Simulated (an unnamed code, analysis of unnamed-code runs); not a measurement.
**V_S (site 2) in SrAl2S4 (Cccm): charge-transition levels and formation energies**

Wanted: the transition levels of a vacancy in SrAl2S4 (Cccm), from a cell of 126 host atoms with 1 S taken out.

Main program and level: unnamed code; place-levels on PBEsol runs: charge-transition levels and formation energies with image-charge correction and potential alignment at the atomic sites.

### Step 1. Set-up

The cell holds 125 atoms: 18 Sr, 36 Al and 71 S. Its edges and angles: a = 17.905 Å, b = 17.905 Å, c = 10.415 Å, α = 90.0°, β = 90.0°, γ = 120.6°. It derives from SrAl2S4 (space group Cccm). Nearest the centre at fractional (0.333, 0.500, 0.835): Al17 at 2.27 Å, Al60 at 2.27 Å, Sr58 at 3.11 Å, Sr16 at 3.11 Å, S68 at 3.44 Å, S27 at 3.45 Å, S82 at 3.45 Å, S21 at 3.75 Å.

The host's dielectric constants go in as inputs: (5.15, 4.65, 4.64) for the electrons alone, (9.32, 8.46, 7.92) with the ions, from a response run on this crystal (DFPT, PBEsol) at that run's own cell.

The cell's shortest repeat is 10.4 Å.

### Step 2. Charge states

A transition level is the Fermi level at which two charge states cost the same, so each charge needs its own total energy, at its own relaxed structure.

Each atom starts 0.08 Å or so off its site in a random direction: a symmetric start keeps its symmetry, and would miss off-centre moves and Jahn–Teller distortions. Forces are taken at the zone centre alone. The cell holds 1 electron fewer than the neutral one, with a uniform background that keeps it neutral on the whole. The electron count is odd, so at least one spin is unpaired; this run locks the moment at 1 μB.

The sampling was tested on the host first: at the k-points planned (1x1x1 Gamma-centred) its energy lies 0.012 eV an atom from the dense-mesh value, under the bound of 0.02 eV set for this test; that bounds the host's error, not the defect's.

One state's input; the others differ in charge, spin, start and seed, and in occupations where the table says so.

The input, qp1_M1.relax_smeared/input.yaml:

```yaml
crystal:
  lattice:
    - [2.95854282, -5.18340855, 0.0]
    - [2.95854282, 5.18340855, 0.0]
    - [0.0, 0.0, 10.41477452]
  atoms:
    - { symbol: Sr, position: [0.5, 0.5, 0.25] }
    - { symbol: Sr, position: [0.5, 0.5, 0.75] }
    - { symbol: Al, position: [0.76278122, 0.23962736, 0.0] }
    - { symbol: Al, position: [0.23721878, 0.76037264, 0.0] }
    - { symbol: Al, position: [0.76037264, 0.23721878, 0.5] }
    - { symbol: Al, position: [0.23962736, 0.76278122, 0.5] }
    - { symbol: S, position: [0.35272769, 0.18213433, 0.0] }
    - { symbol: S, position: [0.64727231, 0.81786567, 0.0] }
    - { symbol: S, position: [0.81786567, 0.64727231, 0.5] }
    - { symbol: S, position: [0.18213433, 0.35272769, 0.5] }
    - { symbol: S, position: [0.5, 0.0, 0.33486192] }
    - { symbol: S, position: [0.0, 0.5, 0.16513808] }
    - { symbol: S, position: [0.5, 0.0, 0.66513808] }
    - { symbol: S, position: [0.0, 0.5, 0.83486192] }
  supercell: [3, 3, 1]
  defects: [{ vacancy: 69 }]
total_charge: 1
basis:
  ecutwfc: 420
  xc_grid: 2
hamiltonian:
  xc: pbesol
kpoints:
  mp_grid: { grid: [1, 1, 1] }
magnetization:
  spin_polarized: true
  initial_magnetization: 1
  spin_locking: { lock_magnetization: hard }
scf:
  occupations: { method: fermi_dirac, width: 0.01 }
  max_iter: 60
output:
  forces: true
  charged_corrections: { epsilon: [5.15, 4.65, 4.64], static_epsilon: [9.32, 8.46, 7.92] }
relax:
  f_tol: 0.01
  max_steps: 80
  random_displacement: { amplitude: 0.08, seed: 7 }
checkpoint:
  write: "../qp1_M1.relax_smeared.run"
  compress: false
  write_wavefunctions: true
  write_every: 100000
```

Command:

```
dft run input.yaml --threads 4 --pin off --max-ram 7536MiB --backend cpu --events-out ev --progress --plain --runs-dir out
```

The run of this state that the levels use, under PBEsol:

The input, qp1_M1.point/input.yaml:

```yaml
crystal:
  checkpoint: "../qp1_M1.relax_smeared.run"
  host: checkpoint
total_charge: 1
basis:
  ecutwfc: 420
  xc_grid: 2
hamiltonian:
  xc: pbesol
kpoints:
  mp_grid: { grid: [1, 1, 1] }
magnetization:
  spin_polarized: true
  initial_magnetization: 1
  spin_locking: { lock_magnetization: hard }
scf:
  occupations: { method: fermi_dirac, width: 0.01 }
  max_iter: 60
output:
  forces: true
  eigenvalues: true
  charged_corrections:
    epsilon: [5.15, 4.65, 4.64]
    static_epsilon: [9.32, 8.46, 7.92]
    defect_position: [0.333333, 0.5, 0.834862]
  eigenstates: { localisation: true }
  populations: true
  efg: {}
  band_densities: [{ bands: [v1, v1] }, { bands: [c1, c1] }]
  write_density: true
  write_potential: true
  volumetric_format: npy
  elf: true
checkpoint:
  read: "../qp1_M1.relax_smeared.run"
  write: "../qp1_M1.point.run"
  compress: false
  write_wavefunctions: false
  write_every: 100000
```

Relaxations under PBEsol at the zone centre alone; times on 4 threads of Intel Xeon 6975P-C (Granite Rapids), shared host:

| charge | moment (μB) | occupations | outcome | steps | largest displacement against the far atoms (Å) | time |
| --- | --- | --- | --- | --- | --- | --- |
| +1 | 1 | fermi-dirac | converged | 5 | 0.17 | 3.4 min |
| 0 | 0 | fermi-dirac | converged | 6 | 0.19 | 86 s |

Single points under PBEsol at the zone centre alone; times on 4 threads of Intel Xeon 6975P-C (Granite Rapids), shared host:

| charge | moment (μB) | occupations | outcome | time |
| --- | --- | --- | --- | --- |
| +1 | 1 | fermi-dirac | converged | 49 s |
| 0 | 0 | fermi-dirac | converged | 19 s |

Distances (Å) from the ideal centre to the nearest atoms after relaxation with PBEsol:

| charge | moment (μB) | 1. | 2. | 3. | 4. | 5. | 6. |
| --- | --- | --- | --- | --- | --- | --- | --- |
| 0 | 0 | Al 2.10 | Al 2.11 | Sr 3.19 | Sr 3.20 | S 3.40 | S 3.41 |
| +1 | 1 | Al 2.38 | Al 2.39 | Sr 3.27 | Sr 3.27 | S 3.40 | S 3.40 |

### Step 3. Placing the levels, PBEsol

A charged cell interacts with its images and the background, and its potential has another zero than the host's. place-levels removes the first by a point-charge model, screened by the static dielectric constant since the ions have relaxed around the charge, and the second by comparing potentials at atoms far from the defect.

The host is a run of the defect-free crystal in the same cutoffs, grids and k-points, so that basis and sampling errors cancel in part in the differences. The host is run in a cell of 14 atoms on a matching mesh. Its band edges are searched through the zone by a band path, so the gap is smaller than, or equal to, that on the mesh. Chemical potentials are energies per atom of S (S12 rings, Pnnm, not the stable S8 form), run with the same functional and cutoff.

The input, levels.point.yaml:

```yaml
host:
  run: host.point.run
states: [qp1_M1.point.run, q0.point.run]
geometry_from:
  qp1_M1.point.run: qp1_M1.relax_smeared.run
  q0.point.run: q0.relax_smeared.run
  host.point.run: host.relax.run
chemical_potentials:
  S:
    energy: -884.879081
    dataset: "<sha256 of the dataset>"
epsilon: [5.15, 4.65, 4.64]
static_epsilon: [9.32, 8.46, 7.92]
vertical:
  - { from: qp1_M1.point.run, to: qp1_M1.point_neutral.run }
```

Command:

```
dft place-levels levels.point.yaml -- --threads 4 --pin off --max-ram 7536MiB
```

Numbers of over 12 decimals in the logs are rounded to 6 here.

The program printed:

```text
[... repeated set-up lines and file paths are left out, and long positions are rounded to six places ...]
(+1/0) 1.013 eV above the valence edge, 2.783 eV under the conduction edge
formation energy of charge +1: +2.383 eV with the Fermi level at the valence edge
formation energy of charge 0: +3.396 eV with the Fermi level at the valence edge
vertical +1 to 0: no energy, since no alignment is typed
  the change from vertical[0].from (qp1_M1.point.run) to vertical[0].to (qp1_M1.point_neutral.run): by its potential at epsilon [5.15, 4.65, 4.64] it stands at 0.333 0.500 0.963, with an rms radius of about 1.8 Å (1.3 1.0 0.5 Å across the planes of the cell's [...]
  edges by pbesol, gap 3.797 eV; the host is sampled to repeats of 10.41 Å
  the defect's cells are sampled to repeats of 10.41 Å, like sampling
  charge +1: -144757.6716 eV with its correction of +0.081 eV, at epsilon [9.32, 8.46, 7.92], aligned at sites: -0.0784 eV, mean over 106 atomic sites at or beyond 5.21 Å from the host's site at [0.3333, 0.5000, 0.8351] by the defect at [0.3333, 0.5000, [...]
  charge 0: +0.000 eV for its dipole among its images, +0.000 omitted
  of states[0] (qp1_M1.point.run): its only k-point is the zone centre, where a defect's energies can be off by tenths of an eV or more: see "From the zone centre to a mesh" in the quickstart
  of states[1] (q0.point.run): its only k-point is the zone centre, where a defect's energies can be off by tenths of an eV or more: see "From the zone centre to a mesh" in the quickstart; [...]
  of vertical[0].from (qp1_M1.point.run): its only k-point is the zone centre, where a defect's energies can be off by tenths of an eV or more: see "From the zone centre to a mesh" in the quickstart
  of vertical[0].to (qp1_M1.point_neutral.run): its only k-point is the zone centre, where a defect's energies can be off by tenths of an eV or more: see "From the zone centre to a mesh" in the quickstart
```

The job ended after 0.21 s (4 threads of Intel Xeon 6975P-C (Granite Rapids), shared host).

Levels between the charges placed, in eV above the valence top:

|  | gap (eV) | (+1/0) |
| --- | --- | --- |
| PBEsol | 3.80 | 1.01 |

Corrections by state:

| charge | moment (μB) | image terms and alignment (eV) | band filling (eV) | ε used | over the lowest of its charge, as the program ranks them, band filling apart (eV) |
| --- | --- | --- | --- | --- | --- |
| +1 | 1.0 | 0.081 | - | principal values (7.92, 8.46, 9.32) | 0.000 |
| 0 | 0.0 | 0.000 | - | - | 0.000 |

The charged structures listed were also run neutral, and place-levels reads from each pair, by the potential or the spins, how wide the charge is by which they differ; that can be the carrier of either run.

| charge | rms radius (Å) | spread where it is widest against the cell (Å) | wide from (Å) | reading |
| --- | --- | --- | --- | --- |
| +1 | 1.8 | 1.33 | 2.67 | narrow |

The neutral runs of these pairs need not share the spin of the lowest neutral state, and very wide values only mean spread over the cell.

From the program's caveats on the states, each cut to its opening words:

- charge +1 (1 μB), 0: its only k-point is the zone centre, where a defect's energies can be off by tenths of an eV or more
- charge 0: its displacements don't fall off away from the defect: farther atoms stand 0.013 Å off the host's places

Chemical potentials of the elements' reference phases, run alike. Formation energies (elemental references), with the Fermi level at the valence top and at the conduction bottom (gap 3.80 eV):

| charge | at valence top (eV) | at conduction bottom (eV) | correction included (eV) |
| --- | --- | --- | --- |
| +1 | 2.38 | 6.18 | 0.08 |
| 0 | 3.40 | 3.40 | 0.00 |

(Fermi level (eV), lowest formation energy (eV)): (0.00, 2.38), (0.34, 2.73), (0.69, 3.07), (1.03, 3.40), (1.38, 3.40), (1.72, 3.40), (2.07, 3.40), (2.42, 3.40), (2.76, 3.40), (3.11, 3.40), (3.45, 3.40), (3.80, 3.40)

### Step 4. What came out

| Property | Result |
| --- | --- |
| gap of the host | 3.80 eV (PBEsol) |
| level (plus 1/0) | 1.01 eV above the valence top |
| lowest of the charges placed, just above the valence top (0.02 eV) | +1 |
| lowest of the charges placed, just below the conduction bottom (0.02 eV) | 0 |
| lowest formation energy at mid-gap of the charges run, elemental references | 3.40 eV |

**Reading.** Of the charges placed (0 and +1), the lowest changes at 1.01 eV (+1/0) above the valence top, in a gap of 3.80 eV. Charges above +1 and below 0 were not placed, so these runs say nothing of levels that involve them. States placed: +1 at 1 μB; 0 at 0 μB. Other spin states or structures, where not listed, weren't placed. Limits: sampling at the zone centre alone can move energies of charged and open-shell states by tenths of an eV or more in cells of this size; PBEsol makes the gap too small and tends to spread out bound carriers.

[Logs are printed without paths, hosts, clocks, repeated set-up lines and the standing remarks that a program may print on its own settings, such as how far it seeks lower states.]

[Hosts, paths, dates, database ids (printed as entryN), source tags and the programs' standing remarks are cut or masked in the printed files.]

[Where a table of states has a column of steps, it counts the stored structures, which are thinned; the runs took as many ionic steps or more.]

[A defect's name tells the site on which it was built; relaxed atoms can leave that site.]

[For some hosts the program warned that the k-mesh of the response run may be too coarse for force constants and the static dielectric constant; such warnings are not shown here.]
